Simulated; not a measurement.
# C_Si (0) in a 64-atom cell of Si (Fd-3m), part 2 of 2

How does the lattice of Si (Fd-3m) respond to C_Si at charge 0, and which states lie at the filling edge? The model is a cell of 64 host atoms with 1 Si taken out and 1 C put in.

Plane-wave PAW DFT, PBE; relaxation and single points of a defect supercell.

So far: Set-up; Relaxing the atoms, PBE.

### Step 3. Single point

Level of this step: plane-wave PAW DFT, PBE; single point of a neutral defect supercell on the structure relaxed with PBE.

The relaxed structure is kept and the sampling changed to a 2×2×2 shifted mesh. This run also reports how far each state near the gap is spread.

The sampling is now a 2×2×2 shifted mesh.

File q0.point/input.yaml:

```yaml
crystal:
  checkpoint: "../q0.relax_smeared.run"
  host: checkpoint
basis:
  ecutwfc: 420
  xc_grid: 2
hamiltonian:
  xc: pbe
kpoints:
  mp_grid: { grid: [2, 2, 2], shift: [0.5, 0.5, 0.5] }
scf:
  occupations: { method: fermi_dirac, width: 0.01 }
  max_iter: 60
output:
  forces: true
  eigenvalues: true
  charged_corrections:
    epsilon: 12.98
    static_epsilon: 12.98
    defect_position: [0.5, 0.5, 0.5]
  eigenstates: { localisation: true }
  populations: true
  band_densities: [{ bands: [v1, v1] }, { bands: [c1, c1] }]
  write_density: true
  write_potential: true
  volumetric_format: npy
  elf: true
checkpoint:
  read: "../q0.relax_smeared.run"
  write: "../q0.point.run"
  compress: false
  write_wavefunctions: false
  write_every: 100000
```

Command:

```sh
dft run input.yaml --threads 4 --pin off --max-ram 8478MiB --backend cpu --events-out ev --progress --plain --runs-dir out
```

Numbers of over 12 decimals in the logs are rounded to 6 here.

Output:

```text
[...]
crystal.checkpoint: the structure is that of <dir>, a `relax` run, at its step 6: its result, under pbe at a charge of 0 e; 64 atoms read, 0 with a starting moment; crystal.structure_sha256 for this input is
[...]
Crystal: 64 atoms, lattice volume = 1309.210 Å³
Basis set: ecut = 420 eV, 25677 PW (Γ), exchange–correlation on 150×150×150 points (8 copies of the dense FFT grid, shifted against one another)
Bands: 192, of which v1, the nominal top of the filled ones, is band 128 counted from 1 (127 counted from 0)
Symmetry: 1 space group operations
[...]
k-points: 4 of 8 (time reversal used)
[...]
SCF iter   7: F=-40305.289634 eV  HF=-40305.289634 eV  |F-HF|=9.07e-8  |Δ(HF+E_count)|=   1.23e-6  Δρ=1.79e-6  dr2=5.27e-8  ethr=3.91e-11  ⟨swp⟩=21.5  Hψ=5946  notcnv=0
SCF 1 converged in 7 iterations: F = -40305.289634 eV  dr2 = 5.27e-8
[...]
SCF converged after 7 iterations
Free energy (F): -40305.289634 eV
[...]
Internal energy: -40305.289634 eV  (E = F + TS)
E sigma→0 (E₀):  -40305.289634 eV
Fermi energy:    6.241131 eV
[...]
--- Forces (eV/Å), atoms counted from 1 ---
  atom   1  Si     0.00140213    -0.00109246    -0.00040634
  atom   2  Si     0.00387207    -0.00549444    -0.00700139
  [... 13 atoms left out ...]
  atom  16  Si     0.00079614     0.00203491    -0.00446682
  [... 6 atoms left out ...]
  atom  23  Si     0.00257691    -0.00412182     0.00310898
  [... 4 atoms left out ...]
  atom  28  Si    -0.00083886     0.00173554    -0.02315092
  [... 9 atoms left out ...]
  atom  38  Si    -0.00428776     0.00109148     0.00515554
  [... 11 atoms left out ...]
  atom  50  Si    -0.02519997    -0.00006367     0.00138038
  [... 6 atoms left out ...]
  atom  57  C     -0.00011417    -0.00134425     0.00038050
  atom  58  Si     0.02541945    -0.00027154    -0.00056114
  atom  59  Si    -0.00169211     0.02966694     0.00023980
  atom  60  Si    -0.00214563     0.00047081     0.02980867
  atom  61  Si    -0.00378171    -0.00540695    -0.00264342
  [... 3 atoms left out ...]
  max |Σ_I F_I| component: 8.46e-7 eV/Å
--- Band table (eV) ---
[...]
[... further k-points left out ...]
--- Löwdin populations: 64 sites ---
  site symbol       q [e]
     0     Si      3.9627
     1     Si      3.9663
  [... 13 atoms left out ...]
    15     Si      3.7219
  [... 6 atoms left out ...]
    22     Si      3.7218
  [... 4 atoms left out ...]
    27     Si      3.9784
  [... 9 atoms left out ...]
    37     Si      3.7218
  [... 11 atoms left out ...]
    49     Si      3.9784
  [... 6 atoms left out ...]
    56      C      4.7369
    57     Si      3.9784
    58     Si      3.9784
    59     Si      3.9784
    60     Si      3.7219
  [... 3 atoms left out ...]
  spilling = 0.009150 (of n_electrons = 256.000000)
--- Band densities, each state counted as filled ---
  window                                       electrons  max residual (eV)  cut levels
  bands: [v1, v1]                               2.000000             1.1e-9           4
  bands: [c1, c1]                               2.000000             2.2e-4           0
```

Run time: 86 s. Hardware: 4 threads of Arm Neoverse V1, shared host; peak memory 4.8 GiB.

The column dr2 measures how far the density is from self-consistency, as an energy; F and HF (Harris–Foulkes) agree once it is small.

Under PBE at a 2×2×2 shifted mesh the largest force component on this structure is 0.03 eV/Å.

From eigenstates.tsv, first k-point; energies on the run's zero. The participation number counts the atoms that a state is spread over, of 64; bands count from 0.

```
spin  band  energy (eV)  occupation  participation  largest share on  share
both   122        4.904        2.00           56.0              Si53   0.03
both   123        5.165        2.00           52.6               Si1   0.04
both   124        5.165        2.00           52.6               Si1   0.04
both   125        5.254        2.00           54.0              Si29   0.03
both   126        5.670        2.00           61.3              Si25   0.02
both   127        5.670        2.00           61.3              Si49   0.02
both   128        6.806        0.00           50.9               C57   0.04
both   129        6.867        0.00           61.5              Si28   0.03
both   130        6.867        0.00           61.5              Si50   0.02
both   131        7.184        0.00           55.8               Si5   0.03
both   132        7.309        0.00           62.3               Si9   0.02
```

Under PBE at the first k-point of a 2×2×2 shifted mesh, the highest filled state is spread over 61 of 64 atoms, and the lowest empty one, 1.14 eV above it, is spread over 51 of 64 atoms.

Löwdin populations of the atoms near the centre, and their excess over far atoms of the same element, which can also hold differences between inequivalent host sites (the log counts sites from 0):

```
atom  distance from the centre (Å)  electrons  excess
 C57                          0.01      4.737       -
Si61                          2.03      3.722  -0.241
Si23                          2.03      3.722  -0.241
Si38                          2.04      3.722  -0.241
Si16                          2.04      3.722  -0.241
Si58                          3.77      3.978   0.016
Si60                          3.77      3.978   0.016
Si59                          3.77      3.978   0.016
```

Smooth density of the highest filled band in the ac plane at fractional y = 0.500, through the centre, with atoms of Si and C within 0.45 Å of it.

Values in units of 1e-3 Å⁻³, 13 rows by 16 columns, each cell a mean:
```
1.9 2.0 0.7 0.1 0.1 0.5 2.3 3.4 3.1 3.0 0.8 0.1 0.1 0.4 1.7 2.1
1.0 1.3 1.0 0.7 1.1 1.4 1.4 1.7 1.7 1.5 1.3 1.2 0.8 0.9 1.3 1.1
0.1 0.3 1.1 1.6 2.5 2.9 0.8 0.2 0.1 0.5 2.2 2.9 1.7 1.4 0.5 0.1
0.0 0.3 1.9 2.6 1.7 2.6 0.9 0.1 0.1 0.6 2.2 2.1 2.1 2.4 0.6 0.1
0.8 1.0 1.6 2.2 2.0 2.4 1.3 0.3 0.2 0.9 2.3 2.2 2.1 1.9 1.1 0.9
3.0 3.0 0.9 0.3 0.3 0.6 0.8 2.3 2.7 1.1 0.6 0.4 0.2 0.6 2.3 3.3
2.1 3.3 0.8 0.1 0.1 0.1 0.8 5.3 6.8 1.5 0.2 0.1 0.0 0.5 2.7 2.8
2.7 2.5 1.0 0.5 0.5 0.9 0.9 1.4 1.6 1.0 0.9 0.7 0.5 0.7 2.1 2.9
0.5 0.7 1.8 2.8 2.4 2.8 1.3 0.2 0.1 0.9 2.4 2.6 2.6 2.3 0.9 0.5
0.0 0.3 1.6 2.1 1.5 2.5 0.8 0.1 0.1 0.5 2.1 2.0 1.7 2.1 0.5 0.0
0.2 0.5 1.1 1.6 2.5 2.7 0.8 0.3 0.3 0.6 2.2 3.0 1.7 1.3 0.6 0.2
1.4 1.6 1.0 0.5 0.7 1.0 1.7 2.4 2.5 2.0 1.1 0.8 0.5 0.8 1.5 1.5
1.7 1.9 0.6 0.1 0.0 0.4 2.3 3.0 2.6 2.9 0.8 0.1 0.0 0.3 1.5 1.9
```
Columns run along a (10.9 Å), rows up along c (10.9 Å). Atoms in or near the plane, at fractional coordinates: Si at (0.00, 0.00), Si at (0.26, 0.26), Si at (0.00, 0.50), Si at (0.26, 0.74), Si at (0.50, 0.00), Si at (0.74, 0.26), C at (0.50, 0.50), Si at (0.74, 0.74).

Smooth density of the lowest empty band in the ac plane at fractional y = 0.500, through the centre, with atoms of Si and C within 0.45 Å of it.

Ten steps, logarithmic in the rise over the least value, from '_' (0.02 × 1e-2 Å⁻³) to '@' (3.16 × 1e-2 Å⁻³), each cell a mean:
```
++++++==::::::::....____..----::----::..____..::::::::--==++++
++++========----::........::--------::........::----======++++
----====++++==--::::::::::..........::::::::::::====++++==----
..::==++++++==----::--::::..______....::::--::--==++++++==--::
::::--==++++==--::----::::............::--------====++====--::
::::::--------::..::::::::::::::::::::::::::::..----------::::
......::::----::..::----------------------::....::--::::::....
____....::----::::--==++++++======++++++====::::------::..____
____..::::::::::::==++****++==----==++**++==--::::::::::..____
::::::::::::::::--==++**++==--====--==++++++--::::::::::::::::
------::......::--==++==--++%%@@%%**--==++====--::......::----
..----::____..::--====--::##@@@@@@%%++::======--::..__..::--::
::----::____..::--======--**@@@@@@%%==--======--::..__..::----
----::::......::--==++++====**####++==++++++==::::......::----
......::::::::::--==++****==--::::==++****++--::::::::::......
____....::----::::--++++++++======++++++++==--::::--::::..____
__......::----::::----====================--::::----::::....__
..::::::::----::..::::::--------------::::::....::----::::::..
::::----======--::----::::::::::::::::::::--::::--======----::
::::====++++====------::::....____....::--------==++++++==--::
::::==++++++==--::::::::::..______....::::::::--==++++++==--::
==============--::......::::::::::::::........::--============
++++++==------::::..____..----------::..____..::--------==++++
==++++--::::::::....____..----::::--::..____..::::::..::==++++
```
Columns run along a (10.9 Å), rows up along c (10.9 Å). Atoms in or near the plane, at fractional coordinates: Si at (0.00, 0.00), Si at (0.26, 0.26), Si at (0.00, 0.50), Si at (0.26, 0.74), Si at (0.50, 0.00), Si at (0.74, 0.26), C at (0.50, 0.50), Si at (0.74, 0.74).

Valence density in the ac plane at fractional y = 0.500, through the centre, with atoms of Si and C within 0.45 Å of it. It is the smooth field of the valence electrons, not physical close to the nuclei.

Values in e/Å³, 13 rows by 16 columns, each cell a mean:
```
0.3 0.3 0.1 0.0 0.0 0.1 0.2 0.3 0.3 0.3 0.1 0.0 0.0 0.1 0.2 0.3
0.2 0.2 0.2 0.2 0.2 0.2 0.2 0.2 0.2 0.2 0.2 0.2 0.2 0.2 0.2 0.2
0.0 0.1 0.2 0.3 0.3 0.3 0.1 0.0 0.0 0.1 0.3 0.3 0.3 0.3 0.1 0.0
0.0 0.1 0.2 0.3 0.2 0.3 0.1 0.0 0.0 0.1 0.3 0.3 0.3 0.3 0.1 0.0
0.1 0.1 0.2 0.3 0.3 0.3 0.2 0.1 0.1 0.2 0.2 0.3 0.3 0.2 0.1 0.1
0.3 0.3 0.1 0.1 0.1 0.1 0.2 0.6 0.7 0.3 0.1 0.1 0.1 0.1 0.2 0.3
0.2 0.3 0.1 0.0 0.0 0.1 0.3 1.2 1.5 0.5 0.1 0.0 0.0 0.1 0.3 0.3
0.3 0.2 0.1 0.1 0.1 0.1 0.2 0.4 0.5 0.3 0.2 0.1 0.1 0.1 0.2 0.3
0.1 0.1 0.2 0.3 0.3 0.3 0.2 0.1 0.1 0.1 0.3 0.3 0.3 0.2 0.1 0.1
0.0 0.1 0.2 0.3 0.2 0.3 0.1 0.0 0.0 0.1 0.3 0.3 0.2 0.3 0.1 0.0
0.1 0.1 0.2 0.3 0.3 0.3 0.1 0.1 0.1 0.1 0.2 0.3 0.3 0.2 0.1 0.1
0.2 0.2 0.1 0.1 0.1 0.1 0.2 0.2 0.2 0.2 0.2 0.1 0.1 0.1 0.2 0.2
0.3 0.3 0.1 0.0 0.0 0.1 0.3 0.3 0.3 0.3 0.1 0.0 0.0 0.1 0.3 0.3
```
Columns run along a (10.9 Å), rows up along c (10.9 Å). Atoms in or near the plane, at fractional coordinates: Si at (0.00, 0.00), Si at (0.26, 0.26), Si at (0.00, 0.50), Si at (0.26, 0.74), Si at (0.50, 0.00), Si at (0.74, 0.26), C at (0.50, 0.50), Si at (0.74, 0.74).

### Step 4. Summary of results

```
charge                                                                 : 0
total moment                                                           : none, the run has no spin polarisation
energy gained in the first finished relaxation of this state as set up : 2.98 eV, from the randomly displaced start
largest displacement from the ideal sites                              : 0.33 Å
neighbours of C57                                                      : Si 2.03, Si 2.03, Si 2.03, Si 2.04, Si 3.78, Si 3.78, Si 3.78, Si 3.78, Si 3.78, Si 3.78, Si 3.78, Si 3.78, Si 3.78, Si 3.78 Å
move of C57 off its site                                               : 0.00 Å
highest filled state at the first k-point                              : spread over 61 of 64 atoms
lowest empty state at the first k-point                                : 1.14 eV above it, spread over 51 of 64 atoms
```

What this shows: At charge 0 the cell relaxes by 2.98 eV from its start (a figure that depends in part on that start) in its first finished relaxation; after the last one (PBE) atoms stand up to 0.33 Å from the ideal sites; at the first k-point the highest filled state is spread over 61 of 64 atoms and the lowest empty one lies 1.14 eV above it. place-levels (PBE) holds charge 0 at 0 μB (lowest) and 2 μB (1.11 eV over the lowest). The energy fell by 2.984 eV from the randomly displaced start; against the sites as typed, Si16 ends farthest off, by 0.33 Å, once the mean shift is taken out. Keep in mind: PBE makes the gap too small and tends to spread out bound carriers.

[Logs are printed without paths, hosts, clocks, repeated set-up lines and the standing remarks that a program may print on its own settings, such as how far it seeks lower states.]

[Hosts, paths, dates, database ids (printed as entryN), source tags and the programs' standing remarks are cut or masked in the printed files.]

[A defect's name tells the site on which it was built; relaxed atoms can leave that site.]

[For some hosts the program warned that the k-mesh of the response run may be too coarse for force constants and the static dielectric constant; such warnings are not shown here.]
